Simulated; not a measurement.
# Do the potentials matter for GW? SiC (Moissanite) at Γ

Wanted: the error that frozen cores and pseudisation leave in GW for SiC (Moissanite).

Method: G0W0 on PBE, plane waves, several kinds of atomic data.

**1. Set-up**

It takes space group P6_3mc (No. 186, hexagonal). Conventional cell: a = 3.081 Å, b = 3.081 Å, c = 15.125 Å, α = 90.00°, β = 90.00°, γ = 120.00°. Nearest to Si lie 4 C at 1.88 to 1.90 Å. Si has 4 C at 1.89 Å nearest. Nearest to Si lie 4 C at 1.89 Å. C has 4 Si at 1.88 to 1.89 Å nearest. C has 4 Si at 1.89 Å nearest. Nearest to C lie 4 Si at 1.89 to 1.90 Å. Farther neighbours are not listed.

The cell and positions come from the Crystallography Open Database and are kept as given unless a step says otherwise.

**2. PAW set soft_1 data**

G0W0 replaces the xc potential by the self-energy, built once from these orbitals. Only a window of levels is corrected, while the sums run over the empty bands that the input names. This step takes PAW set soft_1 files.

This step: G0W0 on PBE, plane waves, PAW; PAW set soft_1.

Input file input.yaml:

```yaml
crystal:
  lattice:
    - [3.081, 0.0, 0.0]
    - [-1.5405, 2.6682242691, 0.0]
    - [0.0, 0.0, 15.1248]
  atoms:
    - { symbol: Si, position: [0.0, 0.0, 0.0] }
    - { symbol: Si, position: [0.0, 0.0, 0.5] }
    - { symbol: Si, position: [0.3333333333, 0.6666666667, 0.1664] }
    - { symbol: Si, position: [0.6666666667, 0.3333333333, 0.6664] }
    - { symbol: Si, position: [0.6666666667, 0.3333333333, 0.3329] }
    - { symbol: Si, position: [0.3333333333, 0.6666666667, 0.8329] }
    - { symbol: C, position: [0.3333333333, 0.6666666667, 0.0412] }
    - { symbol: C, position: [0.6666666667, 0.3333333333, 0.5412] }
    - { symbol: C, position: [0.6666666667, 0.3333333333, 0.208] }
    - { symbol: C, position: [0.3333333333, 0.6666666667, 0.708] }
    - { symbol: C, position: [0.0, 0.0, 0.3746] }
    - { symbol: C, position: [0.0, 0.0, 0.8746] }
kpoints:
  mp_grid: { grid: [6, 6, 1] }
hamiltonian:
  xc: pbe
  pseudopotentials: { kind: paw, paw: { folder: soft_1 } }
scf:
  occupations: { method: fixed }
gw:
  n_empty_bands: 518
  ecut_chi: 150.0
  qp_bands: [v6, c3]
  qp_kpoints: [[0, 0, 0]]
  screening: { model: contour_deformation }
```

On the command line:

```bash
dft run input.yaml --threads 3 --pin off --max-ram 92160MiB --backend cuda --events-out ev --progress --plain --runs-dir out --devices 1 --max-vram 13GiB
```

Numbers of over 12 decimals in the logs are rounded to 6 here.

The log of the run:

```text
GPUs: using 1 of 1 available (devices: 1).
Engine: dft, x86_64-unknown-linux-gnu
Pseudopotentials: kind: paw
Pseudopotential: Si, paw, valence charge 4, recommended cutoff 420 eV (normal), soft_1/Si.paw
Pseudopotential: C, paw, valence charge 4, recommended cutoff 420 eV (normal), soft_1/C.paw
Functional definition: PBE
  parameter kappa = 0.804
  parameter beta = 0.066725
  exchange = pbe_x(kappa = kappa, mu = beta*pi^2/3)
  correlation = pbe_c(beta = beta)
device memory: the entry about to start is reckoned to put 2.1 GiB on a device that reports 36.6 GiB free (of which the cap on the GPU budget leaves the run 13.0 GiB)
GPU FFT provider: cuFFT
GPU libraries: cuBLAS 13.8.2, cuFFT 12.4.0, cuSOLVER 12.3.4
Crystal: 12 atoms, lattice volume = 124.338 Å³
Basis set: ecut = 420 eV, 2415 PW (Γ)
Bands: 36, of which v1, the nominal top of the filled ones, is band 24 counted from 1 (23 counted from 0)
Symmetry: 12 space group operations
Space group: P63mc (ITA 186), of the structure as read, at distance tolerance 5.0e-5 Å
k-points: 7 of 36
Non-local potential: Si, projectors of the file, l = 0: 2, l = 1: 2, l = 2: 1
Non-local potential: C, projectors of the file, l = 0: 2, l = 1: 2, l = 2: 1
PAW form: soft (Blöchl's): semilocal exchange-correlation on the pseudo side does not see the compensation charge
PAW one-centre angular grid: Si, 110 points (default); XC on 64 Gauss nodes
PAW one-centre angular grid: C, 110 points (default); XC on 64 Gauss nodes
Initial density: superposition of atomic densities (chi_scale 0.1, normalization cell, long waves kept (reshape's long-wave potential 0.00 eV rms))
Initial wavefunctions: pseudopotential atomic-orbital guess
GPU buffer pool allocated for 62208 grid points (all kernels)
GPU transforms: local potential and band sums: pruned to the plane-wave sphere, on 24×24×108
Functional: x = pbe(κ = 0.804, μ = 0.219515), c = pbe(β = 0.066725)
SCF iter   1: F=—  HF=-5331.918246 eV  |F-HF|=—  |Δ(HF+E_count)|=         —  Δρ=1.38e-1  dr2=2.90e1  ethr=3.10e-3  ⟨swp⟩=5.0  Hψ=1045  notcnv=0  defer=57
preconditioner: auto → none  [insulator: Δε(μ)=3.784 eV  Ē_g=12.799 eV  n_scr=10 (ndim 8)  ℏωp=23.1 eV  f_vac=0.000  ε∞_Penn≈4.2]
SCF iter   2: F=—  HF=-5323.398796 eV  |F-HF|=—  |Δ(HF+E_count)|=    8.52e0  Δρ=4.94e-2  dr2=1.88e0  ethr=3.10e-3  ⟨swp⟩=4.0  Hψ=671  notcnv=0  defer=66
SCF iter   3: F=—  HF=-5322.943108 eV  |F-HF|=—  |Δ(HF+E_count)|=   4.56e-1  Δρ=1.97e-2  dr2=2.51e-1  ethr=3.10e-3  ⟨swp⟩=2.4  Hψ=439  notcnv=0  defer=67
SCF iter   4: F=—  HF=-5322.946690 eV  |F-HF|=—  |Δ(HF+E_count)|=   3.58e-3  Δρ=3.69e-3  dr2=7.49e-2  ethr=5.23e-4  ⟨swp⟩=3.0  Hψ=322  notcnv=0  defer=70
SCF iter   5: F=—  HF=-5322.930356 eV  |F-HF|=—  |Δ(HF+E_count)|=   1.63e-2  Δρ=7.98e-4  dr2=7.14e-4  ethr=1.56e-4  ⟨swp⟩=3.3  Hψ=324  notcnv=0  defer=70
SCF iter   6: F=—  HF=-5322.930455 eV  |F-HF|=—  |Δ(HF+E_count)|=   9.86e-5  Δρ=2.74e-4  dr2=4.44e-5  ethr=1.49e-6  ⟨swp⟩=2.0  Hψ=449  notcnv=0  defer=70
SCF iter   7: F=—  HF=-5322.930491 eV  |F-HF|=—  |Δ(HF+E_count)|=   3.61e-5  Δρ=6.20e-5  dr2=3.89e-6  ethr=9.25e-8  ⟨swp⟩=2.1  Hψ=374  notcnv=0  defer=69
SCF iter   8: F=—  HF=-5322.930492 eV  |F-HF|=—  |Δ(HF+E_count)|=   6.16e-7  Δρ=1.61e-5  dr2=2.42e-7  ethr=8.10e-9  ⟨swp⟩=2.0  Hψ=359  notcnv=0  defer=70
SCF iter   9: F=-5322.930492 eV  HF=-5322.930492 eV  |F-HF|=2.33e-8  |Δ(HF+E_count)|=   1.93e-8  Δρ=4.91e-6  dr2=4.40e-8  ethr=2.08e-10  ⟨swp⟩=14.3  Hψ=1486  notcnv=0
SCF 1 converged in 9 iterations: F = -5322.930492 eV  dr2 = 4.40e-8
[...]
device memory: the entry about to start is reckoned to put 3.0 GiB on a device that reports 36.5 GiB free (of which the cap on the GPU budget leaves the run 13.0 GiB)
NSCF: frozen V_eff on 7 k-points
[...]
device memory: the entry about to start is reckoned to put 7.1 GiB on a device that reports 36.6 GiB free (of which the cap on the GPU budget leaves the run 13.0 GiB)
NSCF: frozen V_eff on 7 k-points
G₀W₀ screening: q 1/7
[... further progress lines ...]
device memory: the entry about to start is reckoned to put 0.6 GiB on a device that reports 31.1 GiB free (of which the cap on the GPU budget leaves the run 13.0 GiB)
NSCF: frozen V_eff on 1 k-points
device memory: the entry about to start is reckoned to put 0.6 GiB on a device that reports 31.2 GiB free (of which the cap on the GPU budget leaves the run 13.0 GiB)
NSCF: frozen V_eff on 1 k-points
device memory: the entry about to start is reckoned to put 0.6 GiB on a device that reports 31.2 GiB free (of which the cap on the GPU budget leaves the run 13.0 GiB)
NSCF: frozen V_eff on 1 k-points
SCF converged after 9 iterations
Free energy (F): -5322.930492 eV
Harris-Foulkes:  -5322.930492 eV  (|F-HF|=2.33e-8)
Internal energy: -5322.930492 eV  (E = F + TS)
E sigma→0 (E₀):  -5322.930492 eV
Fermi energy:    9.515168 eV
--- Per-component energies (eV) ---
  E_band       = 171.521982
  E_kinetic    = 799.904989
  E_local      = -574.906853  (includes V_loc(G=0)·N_el)
  E_nonlocal   = 270.742105
  E_hartree    = 192.034465
  E_xc         = -633.888635
  E_vxc        = -652.019554  (∫ρ·V_xc dr)
  E_paw        = -3669.799985  (= ΣΔE_a)
  E_vpaw       = -56.265745  (= ΣTr[D̂ρ^β])
  E_aug_tail   = 0.000308  (compensation charges beyond the density's cutoff)
  E_ewald      = -1707.016885
  E_smearing   = -0.000000  (= −TS)
  E_closure    = 0.000000  (closes the sum)
  Σ components = -5322.930492   (vs F -5322.930492, Δ=0.00e0)
--- Band table (eV; the first three rows and the last of 7) ---
  k-point 0: bands = [... 20 lower, 9.2265, 9.4798, 9.5152, 9.5152, 14.6741, 14.8442, 15.2459, 15.7536, ... 8 higher]
  k-point 1: bands = [... 20 lower, 8.7262, 8.8120, 9.1758, 9.2762, 14.2300, 14.6080, 14.7041, 15.3842, ... 8 higher]
  k-point 2: bands = [... 20 lower, 7.9922, 8.0694, 8.4355, 8.6867, 12.3239, 12.4136, 13.2629, 13.8402, ... 8 higher]
  k-point 6: bands = [... 20 lower, 6.3747, 7.3069, 7.4385, 7.4385, 13.0025, 13.0025, 13.2559, 14.5533, ... 8 higher]
--- G₀W₀: contour deformation, 6 samples at zero and on the imaginary axis and 1 off it, 36 q-points, 518 empty bands' worth ---
  eigenvalues of the whole cell's RPA ε∞ on this k-mesh (on a slab, of 1 + 4πα/V) = 6.9757, 7.0280, 7.0280; static W/v taken at q = 0 is 0.142687
  bands read: the sum over 542 bands ends inside a degenerate multiplet in 1 slot, whose members it reads at an even weight; the widest, k=0: bands 542 to 543 (counted from 1) at 1/2 each
    ik  band        ε_KS         Σx   Σc(E_QP)       V_xc       Z   E_QP_lin       E_QP  E_QP is
     0    19      9.1160   -18.4065     2.0959   -15.6746  0.7875     8.4769     8.4800  root
     0    20      9.2265   -18.3930     2.0733   -15.6924  0.7877     8.5964     8.5993  root
     0    21      9.2265   -18.3930     2.0733   -15.6924  0.7877     8.5964     8.5993  root
     0    22      9.4798   -18.3025     1.9722   -15.7291  0.7884     8.8762     8.8787  root
     0    23      9.5152   -18.3465     1.9882   -15.7554  0.7888     8.9098     8.9124  root
     0    24      9.5152   -18.3465     1.9882   -15.7554  0.7888     8.9098     8.9124  root
     0    25     14.6741    -9.1567    -4.8553   -14.5083  0.8017    15.1724    15.1704  root
     0    26     14.8442    -9.0583    -4.9025   -14.4609  0.8008    15.3466    15.3443  root
     0    27     15.2459    -9.0445    -4.9796   -14.5263  0.7984    15.7504    15.7481  root
```

It took 20 s on 1 × NVIDIA H100 80GB HBM3 (shared by 6 runs) with 3 threads of AMD EPYC 7R13 (Zen 3), shared host; peak memory 1.4 GiB; 39 s of CPU time.

This step gave:

| Item | Value |
| --- | --- |
| bands summed | 542 |
| RPA ε∞ on this mesh (eigenvalues) | 6.976, 7.028, 7.028 |
| plane waves in the screening matrix | 493 |
| q-points in the mesh | 36 |
| least direct G0W0 gap on the computed points | 6.258 eV |

**3. Hard PAW data**

This step: G0W0 on PBE, plane waves, PAW.

input.yaml: that of step 2 with these lines changed.

```diff
@@ -22,3 +22,3 @@
   xc: pbe
-  pseudopotentials: { kind: paw, paw: { folder: soft_1 } }
+  pseudopotentials: { kind: paw, source: dft }
 scf:
```

The log of the run:

```text
GPUs: using 1 of 1 available (devices: 1).
[...]
GPU FFT provider: cuFFT
GPU libraries: cuBLAS 13.8.2, cuFFT 12.4.0, cuSOLVER 12.3.4
Crystal: 12 atoms, lattice volume = 124.338 Å³
Basis set: ecut = 820 eV, 6557 PW (Γ)
Bands: 36, of which v1, the nominal top of the filled ones, is band 24 counted from 1 (23 counted from 0)
Symmetry: 12 space group operations
[...]
k-points: 7 of 36
[...]
GPU buffer pool allocated for 129600 grid points (all kernels)
[...]
SCF iter   1: F=—  HF=-5331.559048 eV  |F-HF|=—  |Δ(HF+E_count)|=         —  Δρ=1.39e-1  dr2=2.93e1  ethr=3.10e-3  ⟨swp⟩=6.3  Hψ=1210  notcnv=0  defer=60
[...]
SCF iter  10: F=-5322.399653 eV  HF=-5322.399653 eV  |F-HF|=3.87e-9  |Δ(HF+E_count)|=   5.18e-8  Δρ=3.50e-6  dr2=1.23e-8  ethr=2.08e-10  ⟨swp⟩=1.4  Hψ=595  notcnv=0
SCF 1 converged in 10 iterations: F = -5322.399653 eV  dr2 = 1.23e-8
[...]
NSCF: frozen V_eff on 7 k-points
[...]
G₀W₀ screening: q 1/7
[... further progress lines ...]
[...]
SCF converged after 10 iterations
Free energy (F): -5322.399653 eV
[...]
Internal energy: -5322.399653 eV  (E = F + TS)
E sigma→0 (E₀):  -5322.399653 eV
Fermi energy:    9.540131 eV
[...]
--- Band table (eV; the first three rows and the last of 7) ---
  k-point 0: bands = [... 20 lower, 9.2508, 9.5045, 9.5401, 9.5401, 14.6986, 14.8687, 15.2713, 15.7796, ... 8 higher]
  k-point 1: bands = [... 20 lower, 8.7502, 8.8357, 9.1999, 9.3004, 14.2540, 14.6329, 14.7269, 15.4098, ... 8 higher]
  k-point 2: bands = [... 20 lower, 8.0160, 8.0929, 8.4592, 8.7106, 12.3477, 12.4381, 13.2859, 13.8655, ... 8 higher]
  k-point 6: bands = [... 20 lower, 6.3979, 7.3305, 7.4623, 7.4623, 13.0269, 13.0269, 13.2807, 14.5805, ... 8 higher]
[...]
0    19      9.1405   -18.3495     2.0900   -15.6490  0.7873     8.5272     8.5300  root
     0    20      9.2508   -18.3373     2.0677   -15.6680  0.7875     8.6465     8.6492  root
     0    21      9.2508   -18.3373     2.0677   -15.6680  0.7875     8.6465     8.6492  root
     0    22      9.5045   -18.2311     1.9657   -15.6980  0.7882     8.9348     8.9371  root
     0    23      9.5401   -18.2743     1.9818   -15.7239  0.7886     8.9693     8.9716  root
     0    24      9.5401   -18.2743     1.9818   -15.7239  0.7886     8.9693     8.9716  root
     0    25     14.6986    -9.0663    -4.8708   -14.4573  0.8015    15.2210    15.2188  root
     0    26     14.8687    -8.9796    -4.9175   -14.4127  0.8006    15.3867    15.3843  root
     0    27     15.2713    -8.9615    -4.9948   -14.4751  0.7982    15.7925    15.7901  root
```

The job ended after 20 s (1 × NVIDIA H100 80GB HBM3 (shared by 6 runs) with 3 threads; peak memory 1.7 GiB).

This step gave:

| Quantity | Value |
| --- | --- |
| bands summed | 542 |
| RPA ε∞ on this mesh (eigenvalues) | 6.979, 7.032, 7.032 |
| plane waves in the screening matrix | 493 |
| q-points in the mesh | 36 |
| least direct G0W0 gap on the computed points | 6.247 eV |

**4. Norm-conserving data**

This step: G0W0 on PBE, plane waves, norm-conserving pseudopotentials.

input.yaml: that of step 3 with these lines changed.

```diff
@@ -22,3 +22,3 @@
   xc: pbe
-  pseudopotentials: { kind: paw, source: dft }
+  pseudopotentials: { kind: nc }
 scf:
```

The log of the run:

```text
GPUs: using 1 of 1 available (devices: 1).
[...]
GPU FFT provider: cuFFT
GPU libraries: cuBLAS 13.8.2, cuFFT 12.4.0, cuSOLVER 12.3.4
Crystal: 12 atoms, lattice volume = 124.338 Å³
Basis set: ecut = 1115.666836 eV, 10613 PW (Γ)
Bands: 36, of which v1, the nominal top of the filled ones, is band 24 counted from 1 (23 counted from 0)
Symmetry: 12 space group operations
[...]
k-points: 7 of 36
[...]
0    22      9.4985   -18.2977     1.9669   -15.7254  0.7883     8.8905     8.8931  root
     0    23      9.5343   -18.3418     1.9831   -15.7515  0.7887     8.9244     8.9270  root
     0    24      9.5343   -18.3418     1.9831   -15.7515  0.7887     8.9244     8.9270  root
     0    25     14.6843    -9.1526    -4.8550   -14.5142  0.8016    15.1930    15.1909  root
     0    26     14.8547    -9.0570    -4.9016   -14.4681  0.8007    15.3665    15.3642  root
     0    27     15.2581    -9.0425    -4.9786   -14.5320  0.7984    15.7713    15.7690  root
[key lines of the parts left out:]
SCF converged after 10 iterations
Free energy (F): -1677.311035 eV
Fermi energy:    9.534283 eV
```

Run time: 31 s. Hardware: 1 × NVIDIA H100 80GB HBM3 (shared by 6 runs) with 3 threads; peak memory 2 GiB.

This step gave:

```
bands summed                                 : 542
RPA ε∞ on this mesh (eigenvalues)            : 6.994, 7.048, 7.048
plane waves in the screening matrix          : 493
least direct G0W0 gap on the computed points : 6.264 eV
```

**5. All-electron data**

This step: G0W0 on PBE, plane waves, all-electron datasets made for the crystal.

input.yaml: that of step 4 with these lines changed.

```diff
@@ -22,3 +22,3 @@
   xc: pbe
-  pseudopotentials: { kind: nc }
+  pseudopotentials: { kind: all_electron }
 scf:
```

The log of the run:

```text
GPUs: using 1 of 1 available (devices: 1).
[...]
GPU FFT provider: cuFFT
GPU libraries: cuBLAS 13.8.2, cuFFT 12.4.0, cuSOLVER 12.3.4
Crystal: 12 atoms, lattice volume = 124.338 Å³
Basis set: ecut = 2640 eV, 38269 PW (Γ), exchange–correlation on 108×108×512 points (8 copies of the dense FFT grid, shifted against one another)
Bands: 72, of which v1, the nominal top of the filled ones, is band 60 counted from 1 (59 counted from 0)
[...]
0    58     11.0498   -18.3073     1.9482   -15.7284  0.7898    10.4163    10.4191  root
     0    59     11.0853   -18.3512     1.9645   -15.7543  0.7902    10.4502    10.4530  root
     0    60     11.0853   -18.3512     1.9645   -15.7543  0.7902    10.4502    10.4530  root
     0    61     16.2466    -9.1201    -4.9330   -14.4774  0.8034    16.6724    16.6710  root
     0    62     16.4175    -9.0236    -4.9761   -14.4310  0.8027    16.8508    16.8489  root
     0    63     16.8195    -9.0070    -5.0514   -14.4932  0.8002    17.2560    17.2543  root
[key lines of the parts left out:]
SCF converged after 9 iterations
Free energy (F): -53577.175400 eV
Fermi energy:    11.085340 eV
```

The job ended after 77 s (1 × NVIDIA H100 80GB HBM3 (shared by 6 runs) with 3 threads; peak memory 4.8 GiB; 1.9 min of CPU time).

This step gave:

| Quantity | Value |
| --- | --- |
| bands summed | 578 |
| RPA ε∞ on this mesh (eigenvalues) | 7.006, 7.060, 7.060 |
| plane waves in the screening matrix | 493 |
| least direct G0W0 gap on the computed points | 6.218 eV |

**6. The levels at Γ**

PBE levels at Γ, in eV from the top filled level at Γ, which need not be the valence top:

```tsv
band	PAW set soft_1	hard PAW	norm-conserving	all-electron
v6	-0.399	-0.400	-0.399	-0.399
v5	-0.289	-0.289	-0.289	-0.289
v4	-0.289	-0.289	-0.289	-0.289
v3	-0.035	-0.036	-0.036	-0.036
v2	0.000	0.000	0.000	0.000
v1	0.000	0.000	0.000	0.000
c1	5.159	5.159	5.150	5.161
c2	5.329	5.329	5.320	5.332
c3	5.731	5.731	5.724	5.734
```

G0W0 levels at Γ, in eV from the top filled level at Γ, which need not be the valence top:

```tsv
band	PAW set soft_1	hard PAW	norm-conserving	all-electron
v6	-0.432	-0.442	-0.432	-0.432
v5	-0.313	-0.322	-0.312	-0.313
v4	-0.313	-0.322	-0.312	-0.313
v3	-0.034	-0.035	-0.034	-0.034
v2	0.000	0.000	0.000	0.000
v1	0.000	0.000	0.000	0.000
c1	6.258	6.247	6.264	6.218
c2	6.432	6.413	6.437	6.396
c3	6.836	6.819	6.842	6.801
```

Times are wall times on 1 × NVIDIA H100 80GB HBM3 (shared by 6 runs) with 3 threads of AMD EPYC 7R13 (Zen 3), shared host, good to a factor of about two.

```tsv
data	cutoff (eV)	plane waves	electrons	time	host memory (GiB)
PAW set soft_1	420	2415	48.0	20 s	1.4
hard PAW	820	6557	48.0	20 s	1.7
norm-conserving	1116	10613	48.0	31 s	2.0
all-electron	2640	38269	120.0	77 s	4.8
```

**7. Results**

| Property | Result |
| --- | --- |
| PAW set soft_1 | direct gap at Γ 6.26 eV (start 5.16 eV) |
| hard PAW | direct gap at Γ 6.25 eV (start 5.16 eV) |
| norm-conserving | direct gap at Γ 6.26 eV (start 5.15 eV) |
| all-electron | direct gap at Γ 6.22 eV (start 5.16 eV) |
| settings | 6×6×1 mesh, 518 empty bands, screening to 150 eV |

Against the all-electron run, the direct G0W0 gap at Γ differs by +0.04 eV (PAW set soft_1), +0.03 eV (hard PAW) and +0.05 eV (norm-conserving), and the starting gap by −0.002, −0.003 and −0.01 eV. The largest difference in any level is +0.05 eV, for c1 on norm-conserving data. All runs share mesh, empty bands and screening cutoff, which are modest; harder data converge more slowly in bands, so part of the differences is basis error.

[Paths, hosts, dates, memory and timing lines, banners, echoed tables and standing remarks are left out of the program output.]

[Logs are printed without paths, hosts, clocks, repeated set-up lines and the standing remarks that a program may print on its own settings, such as how far it seeks lower states.]

[Runs of the session that timed out or met a known fault of the program may be left out.]

[Cells called generated may have been cut or substituted from an entry of the Crystallography Open Database or the Materials Project.]

[Hosts, paths, dates, database ids (printed as entryN), source tags and the programs' standing remarks are cut or masked in the printed files.]
